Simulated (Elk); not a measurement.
# Magnetic state of CrBr2 from several starts

A self-consistent run ends on one state, which hangs on the start. Several orders of CrBr2 are started in Elk and their energies compared.

Program: Elk 11.2.3 (patched build). Level of theory: PBE with U = 4.40 eV, J = 0.90 eV on Cr d; all-electron APW+lo, Dirac cores, scalar-relativistic bands. Results are calculated unless marked as measured.

### Step 1. Starting point

It takes space group C2/m (No. 12, monoclinic). Conventional cell: a = 7.489 Å, b = 3.662 Å, c = 6.507 Å, α = 90.00°, β = 96.41°, γ = 90.00°. Nearest to Cr lie 6 Br at 2.55 to 3.20 Å. Nearest to Br lie 3 Cr at 2.55 to 3.20 Å. Farther neighbours and most contacts between anions are not listed.

The cell comes from a database of computed structures and need not be the stable phase.

### Step 2. Start 1: ferro +

The parallel start comes first: it fits the smallest cell, keeps the most symmetry and shows whether parallel moments form. A Hubbard U of customary size acts on the open shell; it was not fitted to this crystal.

Moments are seeded by fields in the spheres (the last three columns under atoms), set against the wanted direction and reduced each loop.

The input, elk.in:

```
tasks
  0
  33
  73

xctype
  20

reducebf
  0.6

epsengy
  1e-05

maxscl
  100

rgkmax
  7.0

nempty
  12

swidth
  0.003

lmaxi
  3

spinpol
  .true.

sppath
  './'

avec
  7.07639883738 -3.46019246913 0.00000000000
  7.07639883738 3.46019246913 0.00000000000
  -1.37354176451 0.00000000000 12.21886707662

atoms
  2
  'Cr.in'
  1
  0.0000000000 0.0000000000 0.0000000000   0.000000 0.000000 -0.225000
  'Br.in'
  2
  0.6457740000 0.6457740000 0.2332280000   0.000000 0.000000 0.000000
  0.3542260000 0.3542260000 0.7667720000   0.000000 0.000000 0.000000

ngridk
  6 6 6

dft+u
  1 1
  1 2 0.161697 0.033074

plot3d
  0 0 0
  1 0 0
  0 1 0
  0 0 1
  21 21 33
```

Run with:

```console
> OMP_NUM_THREADS=8 elk
```

Numbers of over 12 decimals in the logs are rounded to 6 here.

The log of the run:

```text
Warning(gndstate): forces or DFT+U at lmaxo under 8 : 6
  [figures from our tests cut]: type lmaxo 8 and lmaxapw 10

--- INFO.OUT ---
┌─────────────────────────┐
│ Elk code version 11.2.3 │
└─────────────────────────┘

All units are atomic (Hartree, Bohr, etc.)

┌─────────────────────────────────────────────────┐
│ Ground-state run starting from atomic densities │
└─────────────────────────────────────────────────┘

Lattice vectors :
   7.076398837      -3.460192469       0.000000000
   7.076398837       3.460192469       0.000000000
  -1.373541765       0.000000000       12.21886708

Reciprocal lattice vectors :
  0.4439535879     -0.9079242503      0.4990551012E-01
  0.4439535879      0.9079242503      0.4990551012E-01
  -0.000000000       0.000000000      0.5142199574

Unit cell volume      :    598.3750752
Brillouin zone volume :   0.4145396821

Muffin-tin inner radius fraction :   0.1000000000E-01

Nuclei treated as point charges

Species : 1 (Cr)
 parameters loaded from : Cr.in
 name : chromium
 nuclear charge    :   -24.00000000
 electronic charge :    24.00000000
 atomic mass :    94783.09202
 muffin-tin radius :    2.379756054
 number of radial points in muffin-tin :    993
 inner part over the whole radius :   0.9882574539E-02
 number on inner part of muffin-tin    :    699
 approximate nuclear radius :   0.6987106690E-04
 number of mesh points to nuclear radius :    328
 atomic positions (lattice), magnetic fields (Cartesian) :
  1 :   0.00000000  0.00000000  0.00000000    0.00000000  0.00000000 -0.22500000

Species : 2 (Br)
 parameters loaded from : Br.in
 name : bromine
 nuclear charge    :   -35.00000000
 electronic charge :    35.00000000
 atomic mass :    145656.0816
 muffin-tin radius :    2.379756054
 number of radial points in muffin-tin :    993
 inner part over the whole radius :   0.9958642376E-02
 number on inner part of muffin-tin    :    703
 approximate nuclear radius :   0.7858070945E-04
 number of mesh points to nuclear radius :    344
 atomic positions (lattice), magnetic fields (Cartesian) :
  1 :  -0.35422600 -0.35422600  0.23322800    0.00000000  0.00000000  0.00000000
  2 :   0.35422600  0.35422600 -0.23322800    0.00000000  0.00000000  0.00000000

Total number of atoms per unit cell :    3
Total muffin-tin volume :    169.3585728
 ratio of muffin-tin to unit cell volume :   0.2830307943

Spin treatment :
 spin-polarised
 global magnetic field (Cartesian) :    0.000000000       0.000000000       0.000000000
 collinear magnetisation in z-direction

Number of Bravais lattice symmetries :    4
Number of crystal symmetries         :    4
Crystal has inversion symmetry
Real symmetric eigensolver will be used

k-point grid :      6     6     6
k-point offset :    0.000000000       0.000000000       0.000000000
k-point set is reduced with full crystal symmetry group
Total number of k-points :       68

Muffin-tin radius times maximum |G+k| :    7.000000000
 using average radius
Maximum |G+k| for APW functions       :    2.941477967
Maximum (1/2)|G+k|²                   :    4.326146314
Maximum |G| for potential and density :    12.00000000
Constant for pseudocharge density :    7
 order of it for each species :   14  14
 order of it for pair densities of each species (exact exchange by exxq0 0: 14) :   10  10
Radial integration step length :    1

G-vector grid sizes :     32    32    48
Number of G-vectors :    17395

Maximum angular momentum used for
 APW functions            :    8
 outer part of muffin-tin :    6
 inner part of muffin-tin :    3

Total nuclear charge    :   -94.00000000
Total core charge       :    46.00000000
Total valence charge    :    48.00000000
Total excess charge     :    0.000000000
Total electronic charge :    94.00000000

Effective Wigner radius, rₛ :    1.149703034

Number of empty states         :     36
Total number of valence states :    122
Total number of core states    :     46

Third-order local-orbitals added for an l without core states : T
Total number of local-orbitals :     63

Exchange-correlation functional :     20     0     0
 Perdew-Burke-Ernzerhof, Phys. Rev. Lett. 77, 3865 (1996)
 gradient requirement :    1
 generalised gradient approximation (GGA)

DFT+U calculation
 fully localised limit (FLL)
 see Phys. Rev. B 52, R5467 (1995)
 species : 1 (Cr), l = 2, U =   0.16169700, J =   0.03307400

Smearing type :    3
 Fermi-Dirac
Smearing width :   0.3000000000E-02
Effective electronic temperature (K) :    947.3250744

Mixing type :    3
 Broyden mixing, J. Phys. A: Math. Gen. 17, L317 (1984)

Kohn-Sham potential initialised from atomic data

┌──────────────────────────────┐
│ Self-consistent loop started │
└──────────────────────────────┘

┌─────────────────┐
│ Loop number : 1 │
└─────────────────┘

Energies :
 Fermi                       :     0.67364804676095E-01
 sum of occupied eigenvalues :     -3657.0827930412
 electron kinetic            :      6405.1877699872
 core electron kinetic       :      5835.0422092759
 Coulomb                     :     -12436.741849621
 Coulomb potential           :     -9756.8391863417
 nuclear-nuclear             :     -673.55868989450
 electron-nuclear            :     -13782.181229885
 Hartree                     :      2018.9980701581
 Madelung                    :     -7558.3222564502
 xc potential                :     -305.28908477190
 xc effective B-field        :    -0.209728
 external B-field            :      0.000000
 exchange                    :     -228.62107948077
 correlation                 :     -4.479481
 DFT+U                       :     0.171096
 electron entropic           :    -0.18494239915380E-02
 total energy                :     -6264.4853933317
 (external B-field energy excluded from total)

Density of states at Fermi energy :    60.05398293
 (states/Hartree/unit cell)

Estimated indirect band gap :   0.9719322688E-03
 from k-point 47 to k-point 1
Estimated direct band gap   :   0.5552620453E-02
 at k-point 13

Charges :
 core                        :    46.00000000
 valence                     :    48.00000000
 interstitial                :    4.870869807
 muffin-tins (core leakage)
  species : 1 (Cr)
   atom 1                    :    22.01083024     ( -0.2229966309E-06)
  species : 2 (Br)
   atom 1                    :    33.55914998     (  0.2635938193E-04)
   atom 2                    :    33.55914998     (  0.2635938193E-04)
 total in muffin-tins        :    89.12913019
 total calculated charge     :    94.00012810
 total charge                :    94.00000000
 error                       :   0.1280959520E-03

Moments :
 interstitial                :   0.5205010892
 muffin-tins
  species : 1 (Cr)
   atom 1                    :    3.195801941
  species : 2 (Br)
   atom 1                    :   0.5258286140E-01
   atom 2                    :   0.5258286140E-01
 total in muffin-tins        :    3.300967664
 total moment                :    3.821468753

┌─────────────────┐
│ Loop number : 2 │
└─────────────────┘

Energies :
 Fermi                       :     0.68022035724650E-01
 sum of occupied eigenvalues :     -3657.1799054721
 electron kinetic            :      6402.2461123655
 core electron kinetic       :      5832.7554915195
 Coulomb                     :     -12437.553493834
 Coulomb potential           :     -9755.9821708980
 nuclear-nuclear             :     -673.55868989450
 electron-nuclear            :     -13784.675257274
 Hartree                     :      2020.6804533342
 Madelung                    :     -7559.5624083853
 xc potential                :     -303.25053042989
 xc effective B-field        :    -0.243562
 external B-field            :      0.000000
 exchange                    :     -228.74219986256
 correlation                 :     -4.477022
 DFT+U                       :     0.192550
 electron entropic           :    -0.97845340810603E-05
 total energy                :     -6268.3340629159
 (external B-field energy excluded from total)

Density of states at Fermi energy :   0.1546300740
 (states/Hartree/unit cell)

Estimated indirect band gap :   0.2875955158E-01
 from k-point 68 to k-point 1
Estimated direct band gap   :   0.4238046187E-01
 at k-point 13

Charges :
 core                        :    46.00000000
 valence                     :    48.00000000
 interstitial                :    4.775285566
 muffin-tins (core leakage)
  species : 1 (Cr)
   atom 1                    :    22.07591947     ( -0.2229969667E-06)
  species : 2 (Br)
   atom 1                    :    33.57439748     (  0.2636441608E-04)
   atom 2                    :    33.57439748     (  0.2636441608E-04)
 total in muffin-tins        :    89.22471443
 total calculated charge     :    94.00016499
 total charge                :    94.00000000
 error                       :   0.1649890999E-03

Moments :
 interstitial                :   0.4773729739
 muffin-tins
  species : 1 (Cr)
   atom 1                    :    3.431500254
  species : 2 (Br)
   atom 1                    :   0.4511665232E-01
   atom 2                    :   0.4511665232E-01
 total in muffin-tins        :    3.521733559
 total moment                :    3.999106533

RMS change in Kohn-Sham potential (target) :    4.099973869     (  0.1000000000E-05)
Absolute change in total energy (target)   :    3.848669584     (  0.1000000000E-04)

[... loops 3 to 23 left out ...]

┌──────────────────┐
│ Loop number : 24 │
└──────────────────┘

Energies :
 Fermi                       :     0.101209
 sum of occupied eigenvalues :     -3648.6597638326
 electron kinetic            :      6408.1600401476
 core electron kinetic       :      5834.4086440503
 Coulomb                     :     -12439.088821165
 Coulomb potential           :     -9753.1181920872
 nuclear-nuclear             :     -673.55868989450
 electron-nuclear            :     -13790.499262825
 Hartree                     :      2024.9691315543
 Madelung                    :     -7562.5297251216
 xc potential                :     -303.42787592866
 xc effective B-field        :    -0.273736
 external B-field            :      0.000000
 exchange                    :     -229.00928108362
 correlation                 :     -4.479119
 DFT+U                       :     0.217454
 electron entropic           :    -0.26503238602889E-07
 total energy                :     -6264.1997268884
 (external B-field energy excluded from total)

Density of states at Fermi energy :   0.1913579931E-03
 (states/Hartree/unit cell)

Estimated indirect band gap :   0.7979856774E-01
 from k-point 56 to k-point 36
Estimated direct band gap   :   0.8600361661E-01
 at k-point 47

Charges :
 core                        :    46.00000000
 valence                     :    48.00000000
 interstitial                :    4.599865653
 muffin-tins (core leakage)
  species : 1 (Cr)
   atom 1                    :    22.43936980     ( -0.2229970857E-06)
  species : 2 (Br)
   atom 1                    :    33.48038227     (  0.2647295829E-04)
   atom 2                    :    33.48038227     (  0.2647295829E-04)
 total in muffin-tins        :    89.40013435
 total calculated charge     :    94.00036629
 total charge                :    94.00000000
 error                       :   0.3662869717E-03

Moments :
 interstitial                :   0.3549200541
 muffin-tins
  species : 1 (Cr)
   atom 1                    :    3.677199963
  species : 2 (Br)
   atom 1                    :  -0.1621720055E-01
   atom 2                    :  -0.1621720055E-01
 total in muffin-tins        :    3.644765562
 total moment                :    3.999685616

RMS change in Kohn-Sham potential (target) :   0.1116772898E-06 (  0.1000000000E-05)
Absolute change in total energy (target)   :   0.2312688594E-05 (  0.1000000000E-04)

Convergence targets achieved

┌──────────────────┐
│ Loop number : 25 │
└──────────────────┘

Energies :
 Fermi                       :     0.101209
 sum of occupied eigenvalues :     -3648.6597622236
 electron kinetic            :      6408.1600418447
 core electron kinetic       :      5834.4086443544
 Coulomb                     :     -12439.088822731
 Coulomb potential           :     -9753.1181923303
 nuclear-nuclear             :     -673.55868989450
 electron-nuclear            :     -13790.499265748
 Hartree                     :      2024.9691329124
 Madelung                    :     -7562.5297265654
 xc potential                :     -303.42787553380
 xc effective B-field        :    -0.273736
 external B-field            :      0.000000
 exchange                    :     -229.00928127259
 correlation                 :     -4.479119
 DFT+U                       :     0.217454
 electron entropic           :    -0.26503970086786E-07
 total energy                :     -6264.1997269357
 (external B-field energy excluded from total)

Density of states at Fermi energy :   0.1913633948E-03
 (states/Hartree/unit cell)

Estimated indirect band gap :   0.7979957899E-01
 from k-point 56 to k-point 36
Estimated direct band gap   :   0.8600249935E-01
 at k-point 47

Charges :
 core                        :    46.00000000
 valence                     :    48.00000000
 interstitial                :    4.599865658
 muffin-tins (core leakage)
  species : 1 (Cr)
   atom 1                    :    22.43936999     ( -0.2229969223E-06)
  species : 2 (Br)
   atom 1                    :    33.48038218     (  0.2647295744E-04)
   atom 2                    :    33.48038218     (  0.2647295744E-04)
 total in muffin-tins        :    89.40013434
 total calculated charge     :    94.00036629
 total charge                :    94.00000000
 error                       :   0.3662948155E-03

Moments :
 interstitial                :   0.3549200934
 muffin-tins
  species : 1 (Cr)
   atom 1                    :    3.677200841
  species : 2 (Br)
   atom 1                    :  -0.1621765525E-01
   atom 2                    :  -0.1621765525E-01
 total in muffin-tins        :    3.644765530
 total moment                :    3.999685624

┌──────────────────────────────┐
│ Self-consistent loop stopped │
└──────────────────────────────┘

Warning : forces or DFT+U at lmaxo under 8 : 6

Wrote STATE.OUT
```

Elapsed: 3 min, on 8 threads of Arm Neoverse V2, shared host; peak memory 0.77 GiB; 18 min of CPU time.

Spin moment in the muffin-tin sphere by atom:

```tsv
atom	spin moment in the muffin-tin sphere (μB)
Cr1	3.68
Br2	-0.02
Br3	-0.02
```

Read from the output:

| Item | Value |
| --- | --- |
| density of states at the Fermi level | 7.03e-6 states/eV/cell |
| moment between the spheres | 0.3549 μB |
| magnetization | 4.000 μB |
| final state | ferromagnetic |

After 25 cycles the largest moment stands at 3.68 μB.

(Continued in part 2 of 3.)

[Logs and program files are shortened in this print: banners, set-up blocks, solver, clock and traceback lines can be left out without a mark of their own.]

[Logs are printed without paths, hosts, clocks, repeated set-up lines and the standing remarks that a program may print on its own settings, such as how far it seeks lower states.]

[Hosts, paths, dates, database ids (printed as entryN), source tags and the programs' standing remarks are cut or masked in the printed files.]

[Where a cell is said to come from a database of computed structures, the database is the Materials Project.]
